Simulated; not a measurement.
**MnS (Browneite) in F-43m, not its usual structure: which magnetic order is lowest**

Aim: find out whether MnS (Browneite) in F-43m, not its usual structure carries moments, and which collinear order costs least.

Calculated with an electronic-structure code; PBEsol with U = 4 eV on Mn d; plane-wave spin-polarised DFT, collinear, default PAW files, self-consistent single point.

Most raw output is cut from this account.

## 1. Starting point

Symmetry: F-43m, No. 216, cubic system. The conventional cell has a = 5.600 Å, b = 5.600 Å, c = 5.600 Å, α = 90.00°, β = 90.00°, γ = 90.00°. Nearest to Mn lie 4 S at 2.42 Å. Nearest to S lie 4 Mn at 2.42 Å. Farther neighbours and most contacts between anions are not listed.

## 2. Order 1, typed as ferro +

A self-consistent run from these starting moments shows which magnetic state they lead to.

All moments start parallel, the simplest order.

Contents of input.yaml:

```yaml
crystal:
  lattice:
    - [0.0, 2.8, 2.8]
    - [2.8, 0.0, 2.8]
    - [2.8, 2.8, 0.0]
  atoms:
    - { symbol: Mn, position: [0.0, 0.0, 0.0], spin: 4.5 }
    - { symbol: S, position: [0.25, 0.25, 0.25] }
magnetization:
  spin_polarized: true
kpoints:
  mp_grid: { grid: [10, 10, 10] }
hamiltonian:
  xc: pbesol
  hubbard: { sites: [{ species: Mn, l: d, u_eff: 4.0 }] }
scf:
  occupations: { method: fermi_dirac, width: 0.02 }
checkpoint:
  write: ground.run
  compress: false
  write_wavefunctions: false
  write_every: 100000
```

The run is started by

```sh
dft run input.yaml --threads 4 --pin off --max-ram 8192MiB --backend cpu --events-out ev --progress --plain --runs-dir out
```

It took 2.1 s on 4 threads of Arm Neoverse V1, shared host; peak memory 0.37 GiB; 7.4 s of CPU time.

Site moment by atom:

```csv
atom,site moment (μB)
Mn1,4.34
S2,0.05
```

The run ends ferromagnetic, with moments up to 4.34 μB.

## 3. Start 2: antiferro q=(0,0,1/2) +−

Wavevectors q are in fractions of the reciprocal vectors of the first cell as typed.

Now an order with opposed moments, at the same cutoff and smearing.

The shells start from the occupation matrices of the lowest run so far, in the hope that the orders share one orbital state.

This order needs a doubled cell of 4 atoms.

Contents of input.yaml:

```yaml
crystal:
  lattice:
    - [0.0, 2.8, 2.8]
    - [2.8, 0.0, 2.8]
    - [5.6, 5.6, 0.0]
  atoms:
    - { symbol: Mn, position: [0.0, 0.0, 0.0], spin: 4.5 }
    - { symbol: Mn, position: [0.0, 0.0, 0.5], spin: -4.5 }
    - { symbol: S, position: [0.25, 0.25, 0.125] }
    - { symbol: S, position: [0.25, 0.25, 0.625] }
magnetization:
  spin_polarized: true
kpoints:
  mp_grid: { grid: [10, 10, 5] }
hamiltonian:
  xc: pbesol
  hubbard:
    occupation_matrices:
      a0_more:
        matrix:
          - [0.9961, 0.0, 0.0, 0.0, 0.0]
          - [0.0, 0.9925, 0.0, 0.0, 0.0]
          - [0.0, 0.0, 0.9925, 0.0, 0.0]
          - [0.0, 0.0, 0.0, 0.9961, 0.0]
          - [0.0, 0.0, 0.0, 0.0, 0.9925]
      a0_less:
        matrix:
          - [0.0244, 0.0, 0.0, 0.0, 0.0]
          - [0.0, 0.0731, 0.0, 0.0, 0.0]
          - [0.0, 0.0, 0.0731, 0.0, 0.0]
          - [0.0, 0.0, 0.0, 0.0244, 0.0]
          - [0.0, 0.0, 0.0, 0.0, 0.0731]
    sites:
      - { site: 0, l: d, u_eff: 4.0, starting_ns: [{ spin: up, occupation_matrix: a0_more }, { spin: down, occupation_matrix: a0_less }] }
      - { site: 1, l: d, u_eff: 4.0, starting_ns: [{ spin: up, occupation_matrix: a0_less }, { spin: down, occupation_matrix: a0_more }] }
scf:
  occupations: { method: fermi_dirac, width: 0.02 }
  lower_state_search: "off"
checkpoint:
  write: ground.run
  compress: false
  write_wavefunctions: false
  write_every: 100000
output:
  write_density: true
  write_potential: true
  elf: true
  volumetric_format: npy
```

Elapsed: 7.5 s, on 4 threads; peak memory 0.53 GiB; 28 s of CPU time.

Site moment by atom:

```csv
atom,site moment (μB)
Mn1,4.29
Mn2,-4.29
S3,0.02
S4,-0.02
```

The run ends antiferromagnetic, with moments up to 4.29 μB, 38.6 meV an atom below the first run in free energy.

## 4. Run 3 (antiferro q=(0,1/2,1/2) +−)

The density is converged from the given moments; the state reached depends on that start.

To compare like with like, the orbital state of the lowest run so far is carried over.

The cell is doubled to 4 atoms to hold this order.

This run holds the same structure in another cell (b 3.960 → 7.920 Å, c 7.920 → 6.859 Å, α 60.0 → 30.0°, β 60.0 → 54.7°).

Contents of input.yaml:

```yaml
crystal:
  lattice:
    - [0.0, 2.8, 2.8]
    - [5.6, 0.0, 5.6]
    - [5.6, 2.8, 2.8]
  atoms:
    - { symbol: Mn, position: [0.0, 0.0, 0.0], spin: 4.5 }
    - { symbol: Mn, position: [0.0, 0.5, 0.0], spin: -4.5 }
    - { symbol: S, position: [0.25, 0.0, 0.25] }
    - { symbol: S, position: [0.25, 0.5, 0.25] }
magnetization:
  spin_polarized: true
kpoints:
  mp_grid: { grid: [10, 5, 10] }
hamiltonian:
  xc: pbesol
  hubbard:
    occupation_matrices:
      a0_more:
        matrix:
          - [0.9956, -0.0001, -0.0001, 0.0, 0.0001]
          - [-0.0001, 0.9904, -0.0008, -0.0001, -0.0008]
          - [-0.0001, -0.0008, 0.9904, 0.0001, -0.0008]
          - [0.0, -0.0001, 0.0001, 0.9956, 0.0]
          - [0.0001, -0.0008, -0.0008, 0.0, 0.9904]
      a0_less:
        matrix:
          - [0.0291, 0.0007, 0.0007, 0.0, -0.0013]
          - [0.0007, 0.0829, 0.0036, 0.0011, 0.0036]
          - [0.0007, 0.0036, 0.0829, -0.0011, 0.0036]
          - [0.0, 0.0011, -0.0011, 0.0291, 0.0]
          - [-0.0013, 0.0036, 0.0036, 0.0, 0.0829]
    sites:
      - { site: 0, l: d, u_eff: 4.0, starting_ns: [{ spin: up, occupation_matrix: a0_more }, { spin: down, occupation_matrix: a0_less }] }
      - { site: 1, l: d, u_eff: 4.0, starting_ns: [{ spin: up, occupation_matrix: a0_less }, { spin: down, occupation_matrix: a0_more }] }
scf:
  occupations: { method: fermi_dirac, width: 0.02 }
  lower_state_search: "off"
checkpoint:
  write: ground.run
  compress: false
  write_wavefunctions: false
  write_every: 100000
```

Run time: 26 s. Hardware: 4 threads; peak memory 1.2 GiB.

Site moment by atom:

```csv
atom,site moment (μB)
Mn1,4.27
Mn2,-4.27
S3,0.00
S4,0.00
```

The run ends antiferromagnetic, with moments up to 4.27 μB, 50.2 meV an atom below the first run in free energy.

## 5. Start 4: antiferro q=(0,0,1/2) +−

An open shell under U can end in several orbital states, so this order is run again from the occupation matrices of the lowest run so far.

Contents of input.yaml:

```yaml
crystal:
  lattice:
    - [0.0, 2.8, 2.8]
    - [2.8, 0.0, 2.8]
    - [5.6, 5.6, 0.0]
  atoms:
    - { symbol: Mn, position: [0.0, 0.0, 0.0], spin: 4.5 }
    - { symbol: Mn, position: [0.0, 0.0, 0.5], spin: -4.5 }
    - { symbol: S, position: [0.25, 0.25, 0.125] }
    - { symbol: S, position: [0.25, 0.25, 0.625] }
magnetization:
  spin_polarized: true
kpoints:
  mp_grid: { grid: [10, 10, 5] }
hamiltonian:
  xc: pbesol
  hubbard:
    occupation_matrices:
      a0_more:
        matrix:
          - [0.9955, 0.0, 0.0, -0.0001, 0.0]
          - [0.0, 0.9902, 0.0, 0.0, 0.0]
          - [0.0, 0.0, 0.9887, 0.0, 0.0]
          - [-0.0001, 0.0, 0.0, 0.9956, 0.0]
          - [0.0, 0.0, 0.0, 0.0, 0.9902]
      a0_less:
        matrix:
          - [0.0317, 0.0, 0.0, 0.0017, 0.0]
          - [0.0, 0.0833, 0.0, 0.0, 0.0]
          - [0.0, 0.0, 0.0902, 0.0, 0.0]
          - [0.0017, 0.0, 0.0, 0.0297, 0.0]
          - [0.0, 0.0, 0.0, 0.0, 0.0833]
    sites:
      - { site: 0, l: d, u_eff: 4.0, starting_ns: [{ spin: up, occupation_matrix: a0_more }, { spin: down, occupation_matrix: a0_less }] }
      - { site: 1, l: d, u_eff: 4.0, starting_ns: [{ spin: up, occupation_matrix: a0_less }, { spin: down, occupation_matrix: a0_more }] }
scf:
  occupations: { method: fermi_dirac, width: 0.02 }
  lower_state_search: "off"
checkpoint:
  write: ground.run
  compress: false
  write_wavefunctions: false
  write_every: 100000
```

Wall time 24 s (4 threads); peak memory 1.1 GiB; 94 s of CPU time.

The run ends antiferromagnetic, with moments up to 4.29 μB, 38.6 meV an atom below the first run in free energy.

It ends on the same state as the earlier run of this order.

## 6. Start 5: ferro +

The same order again, its shells started from the orbital state of the lowest run.

input.yaml, as its differences from that of step 5:

```diff
@@ -4,8 +4,6 @@
     - [2.8, 0.0, 2.8]
-    - [5.6, 5.6, 0.0]
+    - [2.8, 2.8, 0.0]
   atoms:
     - { symbol: Mn, position: [0.0, 0.0, 0.0], spin: 4.5 }
-    - { symbol: Mn, position: [0.0, 0.0, 0.5], spin: -4.5 }
-    - { symbol: S, position: [0.25, 0.25, 0.125] }
-    - { symbol: S, position: [0.25, 0.25, 0.625] }
+    - { symbol: S, position: [0.25, 0.25, 0.25] }
 magnetization:
@@ -13,3 +11,3 @@
 kpoints:
-  mp_grid: { grid: [10, 10, 5] }
+  mp_grid: { grid: [10, 10, 10] }
 hamiltonian:
@@ -34,3 +32,2 @@
       - { site: 0, l: d, u_eff: 4.0, starting_ns: [{ spin: up, occupation_matrix: a0_more }, { spin: down, occupation_matrix: a0_less }] }
-      - { site: 1, l: d, u_eff: 4.0, starting_ns: [{ spin: up, occupation_matrix: a0_less }, { spin: down, occupation_matrix: a0_more }] }
 scf:
```

Elapsed: 8.3 s, on 4 threads; peak memory 0.56 GiB; 31 s of CPU time.

The run ends ferromagnetic, with moments up to 4.34 μB.

It ends on the same state as the earlier run of this order.

## 7. Ranking

Lowest of the starts tried; no proof of the ground state. Ranking, by row:

```csv
typed order,final state,order kept,energy over the lowest (meV an atom),energy (meV a magnetic atom),largest moment (μB),net moment (μB a cell),atoms
"antiferro q=(0,1/2,1/2) +-",antiferromagnetic,yes,0,0,4.269,0,4
"antiferro q=(0,0,1/2) +-",antiferromagnetic,yes,11.57,23.14,4.286,0,4
ferro +,ferromagnetic,yes,50.17,100.3,4.342,5,2
```

## 8. Do the couplings give these energies?

Couplings from a run on the lowest state (constrained moments), for some of the shells:

```csv
pair,distance (Å),mean J (meV),range within the shell (meV)
Mn–Mn,3.96,-5.82,0.20
Mn–Mn,5.60,-0.0848,0.054
Mn–Mn,6.86,0.0345,0
Mn–Mn,7.92,0.0151,0.019
Mn–Mn,8.85,-8.4e-4,0
Mn–Mn,9.70,5.6e-4,0
Mn–Mn,10.48,-2.6e-4,0
```

With E = −Σ J e·e over ordered pairs, summed pair by pair out to 11.20 Å, the orders cost (meV a magnetic atom):

```csv
typed order,self-consistent,from the couplings
"antiferro q=(0,1/2,1/2) +-",0.0,0.0
"antiferro q=(0,0,1/2) +-",23.1,21.0
ferro +,100.3,91.0
```

## 9. Results

```json
{
  "lowest state found": "antiferromagnetic (typed antiferro q=(0,1/2,1/2) +−)",
  "largest site moment in that state": "4.27 μB",
  "net moment a cell in that state": "0 μB",
  "next state": "antiferromagnetic, 23.1 meV a magnetic atom higher"
}
```

**Reading.** Of the runs that finished, the antiferromagnetic state from the start «antiferro q=(0,1/2,1/2) +−» lies lowest, with moments up to 4.27 μB, 23 meV a magnetic atom below the next, another antiferromagnetic state. The moments on Mn change by no more than 2 % between the orders, so they keep their size. A coupling run on the lowest state with moments reads a negative rotation (-4.2 meV a cell at q = (-0.50, 0.40, -0.10) of its cell, a point of a coarse mesh), so another order, collinear or not, may lie lower; for orders in the ranking the self-consistent energies outweigh this reading. The couplings rank the orders as the self-consistent runs do; the largest miss is 9.34 meV, on an order at 100 meV.

What this leaves open: Only the starts of this study were tried, which is no proof of the ground state: further patterns and wavevectors are not in the ranking. The cell is a database entry; whether it is the phase that this substance takes at low temperature was not checked, so the results belong to this structure alone. The program's own search for lower states was off in the run that this rests on.

[Logs and program files are shortened in this print: banners, set-up blocks, solver, clock and traceback lines can be left out without a mark of their own.]

[Logs are printed without paths, hosts, clocks, repeated set-up lines and the standing remarks that a program may print on its own settings, such as how far it seeks lower states.]

[Hosts, paths, dates, database ids (printed as entryN), source tags and the programs' standing remarks are cut or masked in the printed files.]

[Where a cell is said to come from a database of computed structures, the database is the Materials Project.]
